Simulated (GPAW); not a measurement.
# Ti K-edge XANES of Ti on a Zr site in ZrSi2, part 2 of 3

What would an atomic-resolution core-loss or X-ray measurement see at and around this defect? System: Ti on a Zr site in ZrSi2.

GPAW 26.7.0; X-ray absorption from dipole matrix elements to empty bands, plane-wave PAW PBE.

So far. Step 3 (The field without a hole): The mesh shows no gap, so the system is treated as a metal and the core electron is put at the Fermi level (neutral cell).

The database entry behind the starting cell differs from later determinations by our own check (a about 0.3 % long), so it need not match the best structure at ambient conditions.

### 5. Spectrum with XCH, Ti atom 1

The holes are 7.4 Å apart. In GPAW the data set carries the hole's charge, so charge=0 means a charged cell and charge=-1 a neutral one. The excited electron is kept in the cell, where it fills the lowest empty states and screens the hole. After the field has converged, empty bands are computed with the density fixed and the dipole matrix elements are summed.

The absorber has 8 Si at 2.66 to 2.76 Å and 2 Si at 2.97 to 2.98 Å (10-fold; the defect atom itself).

Input file xas.py:

```python
import numpy as np
from ase import Atoms
from ase.parallel import parprint, paropen
from gpaw import GPAW, PW, FermiDirac, Mixer, MixerDif, setup_paths
from gpaw.test import gen
setup_paths.insert(0, '.')
gen('Ti', name='fch1s', xcname='PBE', corehole=(1, 0, 1), write_xml=True)
from gpaw.mpi import world
world.barrier()

atoms = Atoms('TiZr7Si16',
    cell=[[-7.412, 0, 0],
     [1.853, -7.3675, 0],
     [3.706, 0, 7.344]],
    scaled_positions=[[0.6161246, 0.2130253, 0.1249998],
     [0.8665119, 0.208477, 0.6285533],
     [0.1148992, 0.2088527, 0.125],
     [0.3629587, 0.208477, 0.6214468],
     [0.1335088, 0.7895654, 0.3736372],
     [0.3847315, 0.7879501, 0.8747765],
     [0.6349549, 0.7879501, 0.3752234],
     [0.8848715, 0.7895654, 0.8763628],
     [0.9320897, 0.4940401, 0.1250002],
     [0.1862703, 0.4983131, 0.6247814],
     [0.4389957, 0.4938865, 0.1250002],
     [0.6864891, 0.4983131, 0.6252191],
     [0.8102413, 0.4949073, 0.3716192],
     [0.0631431, 0.5001425, 0.8755585],
     [0.3125844, 0.5001425, 0.3744411],
     [0.5636219, 0.4949072, 0.8783805],
     [0.7835154, 0.8954715, 0.125],
     [0.0366199, 0.8963447, 0.6251132],
     [0.2889738, 0.8946719, 0.125],
     [0.5365067, 0.896345, 0.6248868],
     [0.9577036, 0.1121981, 0.3716217],
     [0.2235078, 0.1118574, 0.878538],
     [0.4699702, 0.1118579, 0.3714617],
     [0.7110817, 0.1121986, 0.8783789]],
    pbc=True)
atoms.calc = calc = GPAW(legacy_gpaw=True, mode=PW(400, force_complex_dtype=True), xc='PBE', setups={0: 'fch1s'},
    kpts={'size': (3, 2, 3), 'gamma': True}, occupations=FermiDirac(0.1),
    charge=-1, mixer=Mixer(0.1, 5, 50), maxiter=150,
    convergence={'density': 0.0001, 'eigenstates': 1e-6}, txt='scf.txt')
energy = atoms.get_potential_energy() + calc.get_reference_energy()
ef = calc.get_fermi_level()
out = dict(energy=energy, fermi=ef, forces=atoms.get_forces().tolist())
parprint(f'all-electron energy {energy:.4f} eV, Fermi level {ef:.4f} eV')
ev = np.array([[calc.get_eigenvalues(k, s) for k in range(len(calc.get_ibz_k_points()))] for s in range(calc.get_number_of_spins())])
out['homo'], out['lumo'], out['counts'] = ev[ev < ef].max(), ev[ev > ef].min(), sorted(set((ev < ef).sum((0, 2)).tolist()))
out['filled'] = (ev[:, 0] < ef).sum(1).tolist()

from ase.units import Ha
from gpaw.xas import dipole_matrix_elements
nb = int(calc.get_number_of_electrons() / 2) + 227
top, nb = nb, nb + 8 + nb // 12
nscf = calc.fixed_density(kpts={'size': (3, 3, 3), 'gamma': True}, nbands=nb,
    convergence={'bands': top, 'eigenstates': 5e-3}, maxiter=60, txt='nscf.txt')
cell = atoms.cell.array
ops = [cell.T @ U.T @ np.linalg.inv(cell.T) for U in nscf.wfs.kd.symmetry.op_scc]
E = np.arange(-6, 28, 0.1)
fwhm = np.interp(E, [4, 25], [0.94, 3.5])
Y, X, zero, highest = 0, 0, 1e9, 1e9
for spin in range(nscf.get_number_of_spins()):
    wfs = nscf.wfs
    mine = wfs.bd.get_slice()  # this rank's bands
    A = dipole_matrix_elements(wfs.setups[0])
    eps = np.zeros((wfs.kd.nibzkpts, nb))
    d = np.zeros((3, A.shape[1], wfs.kd.nibzkpts, nb), complex)
    for kpt in wfs.kpt_u:
        if kpt.s == spin and 0 in kpt.P_ani:
            eps[kpt.k, mine] = kpt.eps_n * Ha
            d[:, :, kpt.k, mine] = (kpt.weight * wfs.nspins / 2) ** 0.5 * np.inner(A, kpt.P_ani[0])
    world.sum(eps)
    world.sum(d)
    T = np.einsum('amkn,bmkn->abkn', d, d.conj()).real
    T = sum(np.einsum('ai,ijkn,bj->abkn', R, T, R) for R in ops) / len(ops)
    empty = eps > ef
    zero, highest = min(zero, eps[empty].min()), min(highest, eps[:, top - 1].min())
    lines = [(eps, T, empty)] if spin == 0 else lines + [(eps, T, empty)]
for eps, T, empty in lines:
    f = np.einsum('aakn->akn', T).reshape(3, -1)
    x = eps.ravel() - zero
    w = np.interp(x, E, fwhm) / 2.35482
    g = np.exp(-0.5 * ((E[:, None] - x) / w) ** 2) / (w * (2 * np.pi) ** 0.5)
    Y = Y + (f * empty.ravel()) @ g.T
    X = X + (f * ~empty.ravel()) @ g.T
out.update(E=E.round(2).tolist(), xas=Y.tolist(), xes=X.tolist(), zero=zero, valid=highest - zero, nk=len(eps), nb=nb)
for i in range(0, len(E), 10):
    parprint(f'{E[i]:7.2f}', *(f'{v:10.3e}' for v in Y[:, i]))
import json
with paropen('out.json', 'w') as f:
    json.dump(out, f)
```

Command:

```sh
$ OMP_NUM_THREADS=1 mpirun -n 4 gpaw python xas.py
```

Numbers of over 12 decimals in the logs are rounded to 6 here.

Log:

```text
Input parameters:
  charge: -1
  convergence: {density: 0.0001,
                eigenstates: 1e-06}
  kpts: {gamma: True,
         size: (3, 2, 3)}
  maxiter: 150
  mixer: {backend: pulay,
          beta: 0.1,
          method: separate,
          nmaxold: 5,
          weight: 50}
  mode: {ecut: 400.0,
         force_complex_dtype: True,
         name: pw}
  occupations: {fixmagmom: False,
                name: fermi-dirac,
                width: 0.1}
  setups: {0: fch1s}
  xc: PBE

Initialize ...

[... PAW data sets ...]

Reference energy: -829664.933087  # eV

Spin-paired calculation

[... convergence settings ...]
Symmetries present (total): 1
  [... symmetry matrices ...]

18 k-points: 3 x 2 x 3 Monkhorst-Pack grid + [0.000000,1/4,0.000000]
10 k-points in the irreducible part of the Brillouin zone
       k-points in crystal coordinates                weights
   0:     0.00000000    0.00000000    0.00000000          1/18
   1:     0.00000000    0.00000000    0.33333333          2/18
   2:     0.00000000    0.50000000    0.00000000          1/18
   3:     0.00000000    0.50000000    0.33333333          2/18
   4:     0.33333333    0.00000000   -0.33333333          2/18
   5:     0.33333333    0.00000000    0.00000000          2/18
   6:     0.33333333    0.00000000    0.33333333          2/18
   7:     0.33333333    0.50000000   -0.33333333          2/18
   8:     0.33333333    0.50000000    0.00000000          2/18
   9:     0.33333333    0.50000000    0.33333333          2/18

Wave functions: Plane wave expansion
  Cutoff energy: 400.000 eV
  Number of coefficients (min, max): 7272, 7303
  Pulay-stress correction: 0.000000 eV/Ang^3 (de/decut=0.000000)
  Using FFTW library
  Wavefunction extrapolation:
    Improved wavefunction reuse through dual PAW basis

Occupation numbers: Fermi-Dirac:
  width: 0.1000  # eV

Eigensolver
   Davidson(niter=2)

Densities:
  Coarse grid: 35*36*40 grid
  Fine grid: 70*72*80 grid
  Total Charge: 0.000000

Density mixing:
  Method: separate
  Backend: pulay
  Linear mixing parameter: 0.1
  old densities: 5
  Width of damping distribution: 1.1
  Damping of long wavelength oscillations: 50

[... Hamiltonian set-up ...]
Number of atoms: 24
Number of atomic orbitals: 168
Number of bands in calculation: 101
Number of valence electrons: 161
Bands to converge: occupied

... initialized

Initializing position-dependent things.

Density initialized from atomic densities
Creating initial wave functions:
  101 bands from LCAO basis set

                    Si       Si
                       Si
               Zr               Si
                 Zr     ZrZr
           Si     SiSi     Si

              Si     SiSi     Si
               TiZr     ZrZr
         Si       Si

            Si       Si

Atomic positions and initial magnetic moments

Positions:
   0 Ti    -3.708730   -1.569464    0.917999    ( 0.0000,  0.0000,  0.0000)
   1 Zr    -3.706860   -1.535954    4.616095    ( 0.0000,  0.0000,  0.0000)
   2 Zr    -0.001379   -1.538722    0.918000    ( 0.0000,  0.0000,  0.0000)
   3 Zr    -0.000860   -1.535954    4.563905    ( 0.0000,  0.0000,  0.0000)
   4 Zr     1.858197   -5.817123    2.743992    ( 0.0000,  0.0000,  0.0000)
   5 Zr     1.850363   -5.805222    6.424359    ( 0.0000,  0.0000,  0.0000)
   6 Zr    -1.855636   -5.805222    2.755641    ( 0.0000,  0.0000,  0.0000)
[...]
21 Si     1.806494   -0.824109    6.451983    ( 0.0000,  0.0000,  0.0000)
  22 Si    -1.899509   -0.824113    2.728015    ( 0.0000,  0.0000,  0.0000)
  23 Si    -1.807361   -0.826623    6.450815    ( 0.0000,  0.0000,  0.0000)

Unit cell:
           periodic     x           y           z      points  spacing
  1. axis:    yes   -7.412000    0.000000    0.000000    35     0.1845
  2. axis:    yes    1.853000   -7.367500    0.000000    36     0.2047
  3. axis:    yes    3.706000    0.000000    7.344000    40     0.1836

  Lengths:   7.412000   7.596951   8.226103
  Angles:   83.691183 116.776865 104.117642

Effective grid spacing dv^(1/3) = 0.1996

iter:   1  -208.190329
iter:   2  -179.873900   -0.31  -1.04
iter:   3  -172.625459   -1.07  -1.19
iter:   4  -172.270335   -0.84  -1.27
iter:   5  -171.692821   -1.95  -1.30
iter:   6  -175.842006   -0.79  -1.43
iter:   7  -173.214386   -2.09  -1.46
iter:   8  -171.803395   -1.49  -1.58
iter:   9  -171.654666   -2.61  -2.12
iter:  10  -171.678119   -2.83  -2.28
iter:  11  -171.666180c  -2.44  -2.29
iter:  12  -171.656603c  -3.59  -2.45
iter:  13  -171.637748c  -2.58  -2.49
iter:  14  -171.634322c  -4.18  -2.79
iter:  15  -171.630498c  -3.25  -2.84
iter:  16  -171.629665c  -4.99  -3.15
iter:  17  -171.629599c  -5.39  -3.41
iter:  18  -171.629560c  -6.13c -3.51
iter:  19  -171.629696c  -5.36  -3.56
iter:  20  -171.629603c  -5.25  -3.46
iter:  21  -171.629584c  -6.68c -3.94
iter:  22  -171.629565c  -5.78  -4.04c
iter:  23  -171.629570c  -6.33c -4.22c

Converged after 23 iterations.

Dipole moment: (1.562756, -2.536077, 2.669197) |e|*Ang

Energy contributions relative to reference atoms: (reference = -829664.933087)

Kinetic:       +136.638181
Potential:     -121.255853
External:        +0.000000
XC:            -187.976982
Entropy (-ST):   -0.325903
Local:           +1.128036
SIC:             +0.000000
--------------------------
Free energy:   -171.792522
Extrapolated:  -171.629570

Showing only first 2 kpts
 Kpt  Band  Eigenvalues  Occupancy
  0    78      9.44065    1.47550
  0    79      9.52412    1.09945
  0    80      9.58164    0.81436
  0    81      9.70894    0.32260

  1    78      9.29254    1.85043
  1    79      9.42171    1.54542
  1    80      9.43807    1.48541
[...]
Fermi level: 9.54408

No gap
No difference between direct/indirect transitions

Forces in eV/Ang:
  0 Ti    0.03475   -0.45174    0.00000
  1 Zr    0.04130   -0.05966   -0.03217
  2 Zr    0.04045   -0.01378    0.00000
  3 Zr    0.04130   -0.05966    0.03217
  4 Zr   -0.00858    0.08533   -0.02815
  5 Zr   -0.09088    0.06977    0.10433
  6 Zr   -0.09088    0.06977   -0.10432
[...]
21 Si   -0.16405   -0.06566    0.21903
 22 Si   -0.16405   -0.06566   -0.21903
 23 Si    0.16669   -0.06261    0.20651
Scalar-relativistic atomic PBE calculation for Ti (Titanium, Z=22)
Core hole in 1s state (1s occupation: 1.0)
600 radial gridpoints.
|------------------------------------------------|
|------------------------------------------------|
[... the atom generator's iteration count ...]

Energy contributions:
-------------------------
Kinetic:     +674.447474
XC:           -35.419629
Potential:  -1308.910167
-------------------------
Total:       -669.882321

state      eigenvalue         ekin         rmax
-----------------------------------------------
1s^1.0 :  -188.328446   241.595575        0.045
2s^2.0 :   -22.066272    44.136720        0.261
2p^6.0 :   -19.008306    43.727640        0.209
3s^2.0 :    -2.998602     9.442615        0.829
3p^6.0 :    -2.109826     8.339293        0.841
3d^2.0 :    -0.656112     5.317940        0.856
4s^2.0 :    -0.453889     1.327875        2.530
4p^0.0 :    -0.294989     0.947178        2.971
-----------------------------------------------
(units: Bohr and Hartree)

Generating PAW setup
Kinetic energy of the core from tauc = 595.323382
Cutoffs:
rc(s)=2.400
rc(p)=2.000
rc(d)=2.000
rc(vbar)=1.800
rc(comp)=2.300
rc(nct)=2.400

Kinetic energy of the core states: 592.234858
Charge: 1.0
Core electrons: 9.0
Valence electrons: 12.0
Pseudo-core charge: 0.000000
Shape function alpha=1.890
Pseudo-electron charge 5.313599
state    eigenvalue         norm
--------------------------------
3s(2) :    -2.998602     0.216592
4s(2) :    -0.453889     1.019903
3p(6) :    -2.109826     0.333325
4p(0) :    -0.294989     0.968752
3d(2) :    -0.656112     0.420330
*d    :     0.343888
--------------------------------

Diagonalizing with gridspacing h=0.050

state   all-electron     PAW
-------------------------------
3s:      -2.998602    -2.998884
3p:      -2.109826    -2.110472
3d:      -0.656112    -0.656704
*f:                   -0.028297
-------------------------------
all-electron energy -829836.5627 eV, Fermi level 9.5441 eV
[...]
25.00  6.065e-07  5.499e-07  6.476e-07
  26.00  5.441e-07  5.271e-07  5.763e-07
  27.00  4.538e-07  4.683e-07  4.960e-07
```

Wall time 3 min (4 MPI ranks of Intel Xeon 6975P-C (Granite Rapids), shared host); peak memory 0.71 GiB; 12 min of CPU time.

The Ti K spectrum, Ti atom 1, excited-electron core hole (neutral cell) (energy from the lowest empty level; intensity scaled to a mean of 1 over the first 20 eV):

```tsv
E (eV)	isotropic	ε ∥ x	ε ∥ y	ε ∥ z
-2.0	0.00	0.00	0.00	0.00
-1.0	0.00	0.00	0.00	0.00
0.0	0.09	0.07	0.10	0.09
1.0	0.28	0.34	0.17	0.34
2.0	0.63	0.85	0.45	0.60
3.0	0.58	0.59	0.58	0.58
4.0	0.96	1.16	0.60	1.12
5.0	1.04	0.99	1.15	0.99
6.0	1.04	1.06	1.08	0.98
7.0	1.24	1.03	1.36	1.32
8.0	1.12	0.82	1.59	0.94
9.0	1.05	1.03	1.15	0.96
10.0	0.87	0.86	0.77	0.98
11.0	0.69	0.69	0.64	0.75
12.0	0.77	0.87	0.64	0.80
13.0	0.96	1.01	0.87	0.98
14.0	1.18	1.23	1.21	1.10
15.0	1.27	1.27	1.43	1.12
16.0	1.26	1.18	1.49	1.11
17.0	1.28	1.17	1.56	1.13
18.0	1.40	1.31	1.63	1.27
19.0	1.52	1.58	1.57	1.43
20.0	1.54	1.69	1.41	1.51
21.0	1.47	1.58	1.28	1.53
22.0	1.41	1.44	1.24	1.55
23.0	1.40	1.38	1.24	1.57
24.0	1.39	1.39	1.24	1.55
25.0	1.35	1.36	1.23	1.45
```

Main maxima below 25 eV (height): 2.0 eV (0.63), 7.2 eV (1.25) and 19.6 eV (1.55). A K edge sees empty p states, which here mix into the lowest empty bands, so that weight starts at the zero.

The total-energy difference is 4983.71 eV. One term is added: -22.82 eV, since the hole is spin-paired here and a spin-polarised one costs that much less in the free atom (computed apart). The photon energy is then 4960.89 eV. The tabulated edge of the element is 4966 eV. The functional leaves an error of a few eV in such absolute values.

### 6. Reference energy of the cell

The absorbing element, whose data set is made anew, changes for the next run, so it gets a reference energy of its own.

Input file scf.py:

```python
import numpy as np
from ase import Atoms
from ase.parallel import parprint, paropen
from gpaw import GPAW, PW, FermiDirac, Mixer, MixerDif, setup_paths
from gpaw.test import gen
setup_paths.insert(0, '.')
gen('Si', name='nch1s', xcname='PBE', corehole=(1, 0, 0), write_xml=True)
from gpaw.mpi import world
world.barrier()

atoms = Atoms('TiZr7Si16',
    cell=[[-7.412, 0, 0],
     [1.853, -7.3675, 0],
     [3.706, 0, 7.344]],
    scaled_positions=[[0.6161246, 0.2130253, 0.1249998],
     [0.8665119, 0.208477, 0.6285533],
     [0.1148992, 0.2088527, 0.125],
     [0.3629587, 0.208477, 0.6214468],
     [0.1335088, 0.7895654, 0.3736372],
     [0.3847315, 0.7879501, 0.8747765],
     [0.6349549, 0.7879501, 0.3752234],
     [0.8848715, 0.7895654, 0.8763628],
     [0.9320897, 0.4940401, 0.1250002],
     [0.1862703, 0.4983131, 0.6247814],
     [0.4389957, 0.4938865, 0.1250002],
     [0.6864891, 0.4983131, 0.6252191],
     [0.8102413, 0.4949073, 0.3716192],
     [0.0631431, 0.5001425, 0.8755585],
     [0.3125844, 0.5001425, 0.3744411],
     [0.5636219, 0.4949072, 0.8783805],
     [0.7835154, 0.8954715, 0.125],
     [0.0366199, 0.8963447, 0.6251132],
     [0.2889738, 0.8946719, 0.125],
     [0.5365067, 0.896345, 0.6248868],
     [0.9577036, 0.1121981, 0.3716217],
     [0.2235078, 0.1118574, 0.878538],
     [0.4699702, 0.1118579, 0.3714617],
     [0.7110817, 0.1121986, 0.8783789]],
    pbc=True)
atoms.calc = calc = GPAW(legacy_gpaw=True, mode=PW(400, force_complex_dtype=True), xc='PBE', setups={21: 'nch1s'},
    kpts={'size': (3, 2, 3), 'gamma': True}, occupations=FermiDirac(0.1),
    charge=0, mixer=Mixer(0.1, 5, 50), maxiter=150,
    convergence={'density': 0.0001, 'eigenstates': 1e-6}, txt='scf.txt')
energy = atoms.get_potential_energy() + calc.get_reference_energy()
ef = calc.get_fermi_level()
out = dict(energy=energy, fermi=ef, forces=atoms.get_forces().tolist())
parprint(f'all-electron energy {energy:.4f} eV, Fermi level {ef:.4f} eV')
ev = np.array([[calc.get_eigenvalues(k, s) for k in range(len(calc.get_ibz_k_points()))] for s in range(calc.get_number_of_spins())])
out['homo'], out['lumo'], out['counts'] = ev[ev < ef].max(), ev[ev > ef].min(), sorted(set((ev < ef).sum((0, 2)).tolist()))
out['filled'] = (ev[:, 0] < ef).sum(1).tolist()
import json
with paropen('out.json', 'w') as f:
    json.dump(out, f)
```

Command:

```sh
$ OMP_NUM_THREADS=1 mpirun -n 4 gpaw python scf.py
```

Log:

```text
Input parameters:
  convergence: {density: 0.0001,
                eigenstates: 1e-06}
  kpts: {gamma: True,
         size: (3, 2, 3)}
  maxiter: 150
  mixer: {backend: pulay,
          beta: 0.1,
          method: separate,
          nmaxold: 5,
          weight: 50}
  mode: {ecut: 400.0,
         force_complex_dtype: True,
         name: pw}
  occupations: {fixmagmom: False,
                name: fermi-dirac,
[...]
3s(2) :    -0.397334     1.109262
*s    :     0.602666
3p(2) :    -0.149969     1.005769
*p    :     0.850031
*d    :     0.000000
--------------------------------

Diagonalizing with gridspacing h=0.050

state   all-electron     PAW
-------------------------------
3s:      -0.397334    -0.397486
3p:      -0.149969    -0.150100
*d:                    0.031888
*f:                    0.068154
-------------------------------
all-electron energy -834820.2712 eV, Fermi level 9.5851 eV
[key lines of the parts left out:]
Converged after 15 iterations.
Dipole moment: (1.428560, -2.443558, 2.396476) |e|*Ang
Free energy:   -159.894638
Fermi level: 9.58508
```

The job ended after 40 s (4 MPI ranks; peak memory 0.34 GiB; 2.7 min of CPU time).

Reference energy: -834820.271 eV with the cores included.

(Part 2 of 3 ends here.)

[Banner, clock and machine lines of the logs are left out without a mark of their own.]

[Logs are printed without paths, hosts, clocks, repeated set-up lines and the standing remarks that a program may print on its own settings, such as how far it seeks lower states.]

[Hosts, paths, dates, database ids (printed as entryN), source tags and the programs' standing remarks are cut or masked in the printed files.]

[Lists of maxima count a maximum above −3 eV only where it reaches 4 % of the highest in the window and stands out from its surroundings by 2 % of it (1.5 % where it reaches 55 %); shoulders and weaker maxima are passed over, and of the rest the first, up to two pre-edge ones and the few strongest are named.]
